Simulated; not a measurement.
**Bands, cutoff and cost in G0W0 for ZrO2 (P2_1/c)**

Aim: see how the G0W0 gap of ZrO2 (P2_1/c) on r2SCAN moves with empty bands and screening cutoff, and what each rung costs.

Calculated with an electronic-structure code; G0W0 on r2SCAN, plane waves, PAW.

## Step 1: Starting point

Symmetry: P2_1/c, No. 14, monoclinic system. Conventional cell: a = 5.149 Å, b = 5.202 Å, c = 5.323 Å, α = 90.00°, β = 99.16°, γ = 90.00°. Nearest to Zr lie 7 O at 2.05 to 2.27 Å. Nearest to O lie 4 Zr at 2.15 to 2.27 Å. Nearest to O lie 3 Zr at 2.05 to 2.16 Å. Farther neighbours and most contacts between anions are not listed.

Structure file:

```cif
data_structure
_symmetry_space_group_name_H-M 'P2_1/c'
_symmetry_Int_Tables_number 14
_cell_length_a 5.1487
_cell_length_b 5.2023
_cell_length_c 5.3231
_cell_angle_alpha 90.000
_cell_angle_beta 99.164
_cell_angle_gamma 90.000
_cell_volume 140.76
loop_
_atom_site_label
_atom_site_type_symbol
_atom_site_symmetry_multiplicity
_atom_site_Wyckoff_symbol
_atom_site_fract_x
_atom_site_fract_y
_atom_site_fract_z
_atom_site_occupancy
Zr1 Zr 4 e 0.27620 0.03970 0.20900 1
O1 O 4 e 0.44900 0.75590 0.47920 1
O2 O 4 e 0.06940 0.33150 0.34630 1
```

The cell and positions come from the Crystallography Open Database and are kept as given unless a step says otherwise. The default PAW set here is soft_2. Its files were made with PBE.

## Step 2: 126 empty bands, screening to 54 eV

Now the one-shot GW correction: screening in the RPA, then the self-energy of the levels asked for.

File input.yaml:

```yaml
crystal:
  lattice:
    - [5.1487, 0.0, 0.0]
    - [0.0, 5.2023, 0.0]
    - [-0.8477618041, 0.0, 5.2551587544]
  atoms:
    - { symbol: Zr, position: [0.2762, 0.0397, 0.209] }
    - { symbol: Zr, position: [0.7238, 0.5397, 0.291] }
    - { symbol: Zr, position: [0.7238, 0.9603, 0.791] }
    - { symbol: Zr, position: [0.2762, 0.4603, 0.709] }
    - { symbol: O, position: [0.449, 0.7559, 0.4792] }
    - { symbol: O, position: [0.551, 0.2559, 0.0208] }
    - { symbol: O, position: [0.551, 0.2441, 0.5208] }
    - { symbol: O, position: [0.449, 0.7441, 0.9792] }
    - { symbol: O, position: [0.0694, 0.3315, 0.3463] }
    - { symbol: O, position: [0.9306, 0.8315, 0.1537] }
    - { symbol: O, position: [0.9306, 0.6685, 0.6537] }
    - { symbol: O, position: [0.0694, 0.1685, 0.8463] }
kpoints:
  mp_grid: { grid: [4, 4, 4] }
hamiltonian:
  xc: r2scan
scf:
  occupations: { method: fixed }
gw:
  n_empty_bands: 126
  ecut_chi: 54
  qp_bands: [v4, c4]
  qp_kpoints: band_edges
  screening: { model: contour_deformation }
```

Started as:

```console
$ dft run input.yaml --threads 3 --pin off --max-ram 92160MiB --backend cuda --events-out ev --progress --plain --runs-dir out --devices 1 --max-vram 13GiB
```

Numbers of over 12 decimals in the logs are rounded to 6 here.

What it wrote:

```text
GPUs: using 1 of 1 available (devices: 1).
Engine: dft, x86_64-unknown-linux-gnu
Pseudopotentials: kind: paw
Pseudopotential: Zr, paw, valence charge 12, recommended cutoff 500 eV (meta_gga), Zr.paw
Pseudopotential: O, paw, valence charge 6, recommended cutoff 500 eV (meta_gga), O.paw
Functional definition: r2SCAN
  parameter k0 = 0.174
  parameter k1 = 0.065
  parameter a1 = 4.9479
  exchange = r2scan_x(k0 = k0, k1 = k1, a1 = a1)
  correlation = r2scan_c
device memory: the entry about to start is reckoned to put 3.2 GiB on a device that reports 49.3 GiB free (of which the cap on the GPU budget leaves the run 13.0 GiB)
GPU FFT provider: cuFFT
GPU libraries: cuBLAS 13.8.2, cuFFT 12.4.0, cuSOLVER 12.3.4
Crystal: 12 atoms, lattice volume = 140.760 Å³
Basis set: ecut = 500 eV, 3617 PW (Γ), exchange–correlation on 160×160×160 points (64 copies of the dense FFT grid, shifted against one another)
Bands: 60, of which v1, the nominal top of the filled ones, is band 48 counted from 1 (47 counted from 0)
Symmetry: 4 space group operations
Space group: P21/c (ITA 14), of the structure as read, at distance tolerance 5.2e-5 Å
k-points: 30 of 64
Non-local potential: Zr, projectors of the file, l = 0: 3, l = 1: 2, l = 2: 2, l = 3: 2
Non-local potential: O, projectors of the file, l = 0: 2, l = 1: 2, l = 2: 1
PAW form: soft (Blöchl's): semilocal exchange-correlation on the pseudo side does not see the compensation charge
PAW frozen core: Zr, regenerated for the run's functional (the file was generated under x = pbe(κ = 0.804, μ = 0.219515), c = pbe(β = 0.066725))
PAW frozen core: O, regenerated for the run's functional (the file was generated under x = pbe(κ = 0.804, μ = 0.219515), c = pbe(β = 0.066725))
PAW one-centre angular grid: Zr, 590 points (default); XC on 160 Gauss nodes
PAW one-centre angular grid: O, 302 points (default); XC on 160 Gauss nodes
Initial density: superposition of atomic densities (neutral atoms: chi_scale 0, normalization atom), corrected by the library's trained network
Initial wavefunctions: pseudopotential atomic-orbital guess
GPU buffer pool allocated for 64000 grid points (all kernels)
GPU transforms: local potential and band sums: pruned to the plane-wave sphere, on 40×40×40
Functional: x = r2scan, c = r2scan; τ floored in thin density (d = 2e-4 eV/Å³)
SCF iter   1: F=—  HF=-21352.672826 eV  |F-HF|=—  |Δ(HF+E_count)|=         —  Δρ=1.41e-2  dr2=3.38e-1  dr2_τ=7.39e-1  ethr=1.77e-3  ⟨swp⟩=4.8  Hψ=5856  notcnv=0  defer=295
preconditioner: auto → Resta (q_TF=auto, 2.560 Å⁻¹)  ε∞=3.7  [insulator: Δε(μ)=4.483 eV  Ē_g=17.820 eV  n_scr=34 (ndim 8)  ℏωp=29.4 eV  f_vac=0.028  ε∞_Penn≈3.7]
SCF iter   2: F=—  HF=-21352.901172 eV  |F-HF|=—  |Δ(HF+E_count)|=   2.28e-1  Δρ=6.56e-3  dr2=2.60e-2  dr2_τ=1.30e-2  ethr=3.52e-4  ⟨swp⟩=2.0  Hψ=3083  notcnv=0  defer=288
SCF iter   3: F=—  HF=-21352.900535 eV  |F-HF|=—  |Δ(HF+E_count)|=   6.37e-4  Δρ=2.76e-3  dr2=5.60e-3  dr2_τ=7.53e-4  ethr=2.71e-5  ⟨swp⟩=2.9  Hψ=3118  notcnv=0  defer=300
SCF iter   4: F=—  HF=-21352.900673 eV  |F-HF|=—  |Δ(HF+E_count)|=   1.38e-4  Δρ=5.24e-4  dr2=2.40e-4  dr2_τ=5.04e-5  ethr=5.84e-6  ⟨swp⟩=2.1  Hψ=2971  notcnv=0  defer=300
SCF iter   5: F=—  HF=-21352.900708 eV  |F-HF|=—  |Δ(HF+E_count)|=   3.50e-5  Δρ=2.16e-4  dr2=5.47e-5  dr2_τ=1.01e-5  ethr=2.50e-7  ⟨swp⟩=2.0  Hψ=2597  notcnv=0  defer=293
SCF iter   6: F=—  HF=-21352.900709 eV  |F-HF|=—  |Δ(HF+E_count)|=   1.68e-6  Δρ=4.96e-5  dr2=3.43e-6  dr2_τ=2.76e-7  ethr=5.70e-8  ⟨swp⟩=2.0  Hψ=2341  notcnv=0  defer=182
SCF iter   7: F=—  HF=-21352.900710 eV  |F-HF|=—  |Δ(HF+E_count)|=   7.52e-7  Δρ=2.38e-5  dr2=8.29e-7  dr2_τ=5.18e-8  ethr=3.57e-9  ⟨swp⟩=2.2  Hψ=3018  notcnv=0  defer=182
SCF iter   8: F=-21352.900710 eV  HF=-21352.900710 eV  |F-HF|=1.90e-9  |Δ(HF+E_count)|=   1.27e-7  Δρ=2.76e-6  dr2=9.82e-9  dr2_τ=1.18e-9  ethr=1.04e-10  ⟨swp⟩=9.4  Hψ=6927  notcnv=0
SCF 1 converged in 8 iterations: F = -21352.900710 eV  dr2 = 9.82e-9
  greatest PAW one-centre occupation: 0.991 electrons in one spin orbital (limit 2), on the Zr atom at site 3 (counted from 0), in its partial waves of l = 1
device memory: the entry about to start is reckoned to put 3.8 GiB (of the 3.9 GiB reckoned in all, the device holds 0.1 GiB already) on a device that reports 45.5 GiB free (of which the cap on the GPU budget leaves the run 12.9 GiB)
NSCF: frozen V_eff on 30 k-points
the band table was solved once the SCF had ended and its energy, with any forces and stress, was formed, with the checks that follow a solve (6579 applications of the Hamiltonian). They found nothing against the state; the energy, forces and stress were not computed again (output.eigenvalues in the input reference)
device memory: the entry about to start is reckoned to put 2.8 GiB on a device that reports 45.4 GiB free (of which the cap on the GPU budget leaves the run 13.0 GiB)
NSCF: frozen V_eff on 30 k-points
G₀W₀ screening: q 1/30
[... further progress lines ...]
device memory: the entry about to start is reckoned to put 0.8 GiB on a device that reports 49.0 GiB free (of which the cap on the GPU budget leaves the run 13.0 GiB)
NSCF: frozen V_eff on 1 k-points
device memory: the entry about to start is reckoned to put 0.8 GiB on a device that reports 49.0 GiB free (of which the cap on the GPU budget leaves the run 13.0 GiB)
NSCF: frozen V_eff on 1 k-points
SCF converged after 8 iterations
Free energy (F): -21352.900710 eV
Harris-Foulkes:  -21352.900710 eV  (|F-HF|=1.90e-9)
Internal energy: -21352.900710 eV  (E = F + TS)
E sigma→0 (E₀):  -21352.900710 eV
Fermi energy:    10.196350 eV
--- Per-component energies (eV) ---
  E_band       = -442.641483
  E_kinetic    = 2757.079720
  E_local      = -5078.376592  (includes V_loc(G=0)·N_el)
  E_nonlocal   = 678.203578
  E_hartree    = 1706.449183
  E_xc         = -1221.653738
  E_vxc        = -1704.960847  (∫ρ·V_xc dr)
  E_paw        = -13158.506274  (= ΣΔE_a)
  E_vpaw       = -611.467249  (= ΣTr[D̂ρ^β])
  E_aug_tail   = 0.008199  (compensation charges beyond the density's cutoff)
  E_vtau       = 103.967866  (kinetic-family band-sum trace: ∫τ·v_τ [+ j·A + Jᵃ·Aᵃ] dr)
  E_ewald      = -7035.190292
  E_core_change = -0.914494  (= ΣΔE_core)
  E_smearing   = -0.000000  (= −TS)
  E_closure    = -0.000000  (closes the sum)
  Σ components = -21352.900710   (vs F -21352.900710, Δ=0.00e0)
--- Band table (eV; the first three rows and the last of 30) ---
  k-point 0: bands = [... 44 lower, 9.5841, 9.6806, 9.9702, 10.1964, 14.7237, 15.0982, 15.3453, 15.6362, ... 8 higher]
  k-point 1: bands = [... 44 lower, 9.5595, 9.6099, 9.7998, 9.9595, 14.7839, 15.1073, 15.1230, 15.5481, ... 8 higher]
  k-point 2: bands = [... 44 lower, 9.4151, 9.4151, 9.7296, 9.7296, 14.9362, 14.9362, 15.2580, 15.2580, ... 8 higher]
  k-point 29: bands = [... 44 lower, 9.1780, 9.1780, 9.4928, 9.4928, 14.7822, 14.7822, 15.3296, 15.3296, ... 8 higher]
--- G₀W₀: contour deformation, 5 samples at zero and on the imaginary axis and 1 off it, 64 q-points, 126 empty bands' worth ---
  eigenvalues of the whole cell's RPA ε∞ on this k-mesh (on a slab, of 1 + 4πα/V) = 4.3817, 4.7432, 4.7600; static W/v taken at q = 0 is 0.216107
  gw.qp_kpoints: band_edges: 25 of 30 stored k-points solved, in 1 pass; an edge of the gap read off the rows below is read off those points alone
    valence top: of the k-points left out ik 7 came nearest to being solved in a further pass, in band 47 (counted from 1, as in the quasiparticle table): it holds the edge there only if its correction is more favourable than any solved in that band by at least 0.481 eV; those differ by 0.110 eV
    conduction bottom: of the k-points left out ik 28 came nearest to being solved in a further pass, in band 49 (counted from 1, as in the quasiparticle table): it holds the edge there only if its correction is more favourable than any solved in that band by at least 0.464 eV; those differ by 0.164 eV
    ik  band        ε_KS         Σx   Σc(E_QP)       V_xc       Z   E_QP_lin       E_QP  E_QP is
     0    45      9.5841   -25.7276     4.7248   -21.1010  0.7756     9.6822     9.6824  root
     0    46      9.6806   -26.2839     4.7545   -21.6517  0.7805     9.8028     9.8030  root
     0    47      9.9702   -26.4393     4.7879   -21.7924  0.7801    10.1110    10.1113  root
     0    48     10.1964   -25.7899     4.8172   -21.0587  0.7718    10.2823    10.2824  root
     0    49     14.7237   -10.1510    -4.5643   -15.9700  0.8205    15.9938    15.9784  root
     0    50     15.0982   -10.9634    -4.8655   -17.2618  0.8129    16.5537    16.5311  root
     0    51     15.3453   -11.2256    -4.5696   -17.1955  0.8107    16.7670    16.7455  root
     0    52     15.6362   -11.2288    -4.9441   -17.6393  0.8046    17.1290    17.1025  root
     1    45      9.5595   -25.7676     4.8198   -20.9621  0.7744     9.5738     9.5738  root
     1    46      9.6099   -26.2653     4.7764   -21.6021  0.7800     9.7229     9.7230  root
     1    47      9.7998   -26.2043     4.7924   -21.5183  0.7781     9.9061     9.9063  root
     1    48      9.9595   -25.5101     4.7806   -20.7848  0.7718    10.0148    10.0148  root
     1    49     14.7839   -10.6236    -4.5127   -16.4447  0.8178    16.1093    16.0923  root
     1    50     15.1073   -11.3370    -4.5078   -17.2492  0.8112    16.5326    16.5117  root
     1    51     15.1230   -11.0872    -4.8369   -17.3618  0.8120    16.5835    16.5606  root
     1    52     15.5481   -11.3727    -4.9284   -17.7869  0.8053    17.0606    17.0339  root
     2    45      9.4151   -26.4064     4.8391   -21.6589  0.7802     9.5066     9.5067  root
     2    46      9.4151   -26.4064     4.8391   -21.6589  0.7802     9.5066     9.5067  root
     2    47      9.7296   -25.6845     4.7921   -20.9364  0.7739     9.7736     9.7737  root
     2    48      9.7296   -25.6845     4.7921   -20.9364  0.7739     9.7736     9.7737  root
     2    49     14.9362   -11.3325    -4.4389   -17.1571  0.8127    16.3416    16.3218  root
     2    50     14.9362   -11.3325    -4.4389   -17.1571  0.8127    16.3416    16.3218  root
     2    51     15.2580   -11.1786    -4.8464   -17.4757  0.8099    16.7324    16.7086  root
     2    52     15.2580   -11.1786    -4.8464   -17.4757  0.8099    16.7324    16.7086  root
[...]
29    45      9.1780   -25.6434     4.7291   -20.9429  0.7767     9.2067     9.2067  root
    29    46      9.1780   -25.6434     4.7291   -20.9429  0.7767     9.2067     9.2067  root
    29    47      9.4928   -25.8936     4.8071   -21.1293  0.7755     9.5356     9.5356  root
    29    48      9.4928   -25.8936     4.8071   -21.1293  0.7755     9.5356     9.5356  root
    29    49     14.7822   -10.9676    -4.4159   -16.7138  0.8152    16.1300    16.1124  root
    29    50     14.7822   -10.9676    -4.4159   -16.7138  0.8152    16.1300    16.1124  root
    29    51     15.3296   -10.9300    -4.6677   -16.9872  0.8133    16.7398    16.7191  root
    29    52     15.3296   -10.9300    -4.6677   -16.9872  0.8133    16.7398    16.7191  root
```

It took 55 s on 1 × NVIDIA H100 80GB HBM3 (shared by 6 runs) with 3 threads of AMD EPYC 7R13 (Zen 3), shared host; peak memory 1.7 GiB.

In the SCF lines HF is the Harris–Foulkes energy and dr2 the Hartree energy of the density residual, in eV; the loop may stop once dr2 is under the threshold and the program's other checks hold. Hψ counts applications of the Hamiltonian.

Numbers from this step:

* bands summed: 174
* RPA ε∞ on this mesh (eigenvalues): 4.382, 4.743, 4.760
* plane waves in the screening matrix: 119
* q-points in the mesh: 64
* G0W0 gap on the mesh: 5.390 eV
* k of the valence top: 0, 0, 0
* k of the conduction bottom: -0.5, 0, 0
* starting gap on the mesh: 4.165 eV
* Z at the valence top: 0.7718
* Z at the conduction bottom: 0.8189
* least direct G0W0 gap on the computed points: 5.473 eV

The gap on the mesh goes from 4.17 eV to 5.39 eV, a correction of +1.22 eV. Between the two edge states, bare exchange in place of the xc potential would open the gap by 10.40 eV, and correlation takes back 9.17 eV.

## Step 3: 358 empty bands, screening to 108 eV

Another rung: the empty bands reach about as high as the screening cutoff, so the two stay in balance.

input.yaml: that of step 2 with these lines changed.

```diff
@@ -25,4 +25,4 @@
 gw:
-  n_empty_bands: 126
-  ecut_chi: 54
+  n_empty_bands: 358
+  ecut_chi: 108
   qp_bands: [v4, c4]
```

What it wrote:

```text
GPUs: using 1 of 1 available (devices: 1).
[...]
GPU FFT provider: cuFFT
GPU libraries: cuBLAS 13.8.2, cuFFT 12.4.0, cuSOLVER 12.3.4
Crystal: 12 atoms, lattice volume = 140.760 Å³
Basis set: ecut = 500 eV, 3617 PW (Γ), exchange–correlation on 160×160×160 points (64 copies of the dense FFT grid, shifted against one another)
Bands: 60, of which v1, the nominal top of the filled ones, is band 48 counted from 1 (47 counted from 0)
Symmetry: 4 space group operations
[...]
k-points: 30 of 64
[...]
GPU buffer pool allocated for 64000 grid points (all kernels)
[...]
SCF iter   1: F=—  HF=-21352.672826 eV  |F-HF|=—  |Δ(HF+E_count)|=         —  Δρ=1.41e-2  dr2=3.38e-1  dr2_τ=7.39e-1  ethr=1.77e-3  ⟨swp⟩=4.8  Hψ=5856  notcnv=0  defer=295
[...]
SCF iter   8: F=-21352.900710 eV  HF=-21352.900710 eV  |F-HF|=1.90e-9  |Δ(HF+E_count)|=   1.27e-7  Δρ=2.76e-6  dr2=9.82e-9  dr2_τ=1.18e-9  ethr=1.04e-10  ⟨swp⟩=9.4  Hψ=6927  notcnv=0
SCF 1 converged in 8 iterations: F = -21352.900710 eV  dr2 = 9.82e-9
[...]
NSCF: frozen V_eff on 30 k-points
[...]
G₀W₀ screening: q 1/30
[... further progress lines ...]
[...]
SCF converged after 8 iterations
Free energy (F): -21352.900710 eV
[...]
Internal energy: -21352.900710 eV  (E = F + TS)
E sigma→0 (E₀):  -21352.900710 eV
Fermi energy:    10.196350 eV
[...]
--- Band table (eV; the first three rows and the last of 30) ---
  k-point 0: bands = [... 44 lower, 9.5841, 9.6806, 9.9702, 10.1964, 14.7237, 15.0982, 15.3453, 15.6362, ... 8 higher]
  k-point 1: bands = [... 44 lower, 9.5595, 9.6099, 9.7998, 9.9595, 14.7839, 15.1073, 15.1230, 15.5481, ... 8 higher]
  k-point 2: bands = [... 44 lower, 9.4151, 9.4151, 9.7296, 9.7296, 14.9362, 14.9362, 15.2580, 15.2580, ... 8 higher]
  k-point 29: bands = [... 44 lower, 9.1780, 9.1780, 9.4928, 9.4928, 14.7822, 14.7822, 15.3296, 15.3296, ... 8 higher]
[...]
0    45      9.5841   -25.7276     4.4398   -21.1010  0.7683     9.3969     9.3973  root
     0    46      9.6806   -26.2839     4.4531   -21.6517  0.7735     9.5013     9.5016  root
     0    47      9.9702   -26.4393     4.4916   -21.7924  0.7729     9.8146     9.8149  root
     0    48     10.1964   -25.7899     4.5641   -21.0587  0.7632    10.0290    10.0293  root
     0    49     14.7237   -10.1510    -4.9421   -15.9700  0.8161    15.6079    15.6006  root
     0    50     15.0982   -10.9634    -5.2913   -17.2618  0.8080    16.1162    16.1054  root
     0    51     15.3453   -11.2256    -4.9680   -17.1955  0.8054    16.3578    16.3472  root
     0    52     15.6362   -11.2288    -5.3620   -17.6393  0.7992    16.6977    16.6847  root
[...]
29    49     14.7822   -10.9676    -4.8009   -16.7138  0.8102    15.7361    15.7275  root
    29    50     14.7822   -10.9676    -4.8009   -16.7138  0.8102    15.7361    15.7275  root
    29    51     15.3296   -10.9300    -5.0761   -16.9872  0.8082    16.3207    16.3107  root
    29    52     15.3296   -10.9300    -5.0761   -16.9872  0.8082    16.3207    16.3107  root
```

Wall time 1.8 min (1 × NVIDIA H100 80GB HBM3 (shared by 6 runs) with 3 threads); peak memory 2.6 GiB.

Numbers from this step:

- bands summed: 406
- RPA ε∞ on this mesh (eigenvalues): 4.323, 4.685, 4.698
- plane waves in the screening matrix: 363
- q-points in the mesh: 64
- G0W0 gap on the mesh: 5.255 eV
- k of the valence top: 0, 0, 0
- k of the conduction bottom: -0.5, 0, 0
- starting gap on the mesh: 4.165 eV
- Z at the valence top: 0.7632
- Z at the conduction bottom: 0.8139
- least direct G0W0 gap on the computed points: 5.337 eV

Against the run with 4×4×4 mesh, 126 empty bands, screening to 54 eV, the gap moves by −0.13 eV.

## Step 4: 771 empty bands, screening to 180 eV

input.yaml: that of step 3 with these lines changed.

```diff
@@ -25,4 +25,4 @@
 gw:
-  n_empty_bands: 358
-  ecut_chi: 108
+  n_empty_bands: 771
+  ecut_chi: 180.0
   qp_bands: [v4, c4]
```

What it wrote:

```text
GPUs: using 1 of 1 available (devices: 1).
[...]
GPU FFT provider: cuFFT
GPU libraries: cuBLAS 13.8.2, cuFFT 12.4.0, cuSOLVER 12.3.4
Crystal: 12 atoms, lattice volume = 140.760 Å³
Basis set: ecut = 500 eV, 3617 PW (Γ), exchange–correlation on 160×160×160 points (64 copies of the dense FFT grid, shifted against one another)
Bands: 60, of which v1, the nominal top of the filled ones, is band 48 counted from 1 (47 counted from 0)
[...]
0    52     15.6362   -11.2288    -5.5369   -17.6393  0.7975    16.5187    16.5098  root
[...]
29    49     14.7822   -10.9676    -4.9706   -16.7138  0.8086    15.5635    15.5577  root
    29    50     14.7822   -10.9676    -4.9706   -16.7138  0.8086    15.5635    15.5577  root
    29    51     15.3296   -10.9300    -5.2464   -16.9872  0.8067    16.1472    16.1404  root
    29    52     15.3296   -10.9300    -5.2464   -16.9872  0.8067    16.1472    16.1404  root
[key lines of the parts left out:]
SCF converged after 8 iterations
Free energy (F): -21352.900710 eV
Fermi energy:    10.196350 eV
```

It took 2.9 min on 1 × NVIDIA H100 80GB HBM3 (shared by 6 runs) with 3 threads; peak memory 5.2 GiB; 5.2 min of CPU time.

Numbers from this step:

```
bands summed                                 : 819
RPA ε∞ on this mesh (eigenvalues)            : 4.300, 4.653, 4.675
plane waves in the screening matrix          : 771
G0W0 gap on the mesh                         : 5.343 eV
k of the valence top                         : 0, 0, 0
k of the conduction bottom                   : -0.5, 0, 0
starting gap on the mesh                     : 4.165 eV
least direct G0W0 gap on the computed points : 5.422 eV
```

Against the run with 4×4×4 mesh, 358 empty bands, screening to 108 eV, the gap moves by +0.09 eV.

(Continued in part 2 of 2.)

[Paths, hosts, dates, memory and timing lines, banners, echoed tables and standing remarks are left out of the program output.]

[Logs are printed without paths, hosts, clocks, repeated set-up lines and the standing remarks that a program may print on its own settings, such as how far it seeks lower states.]

[Runs of the session that timed out or met a known fault of the program may be left out.]

[Cells called generated may have been cut or substituted from an entry of the Crystallography Open Database or the Materials Project.]

[Hosts, paths, dates, database ids (printed as entryN), source tags and the programs' standing remarks are cut or masked in the printed files.]
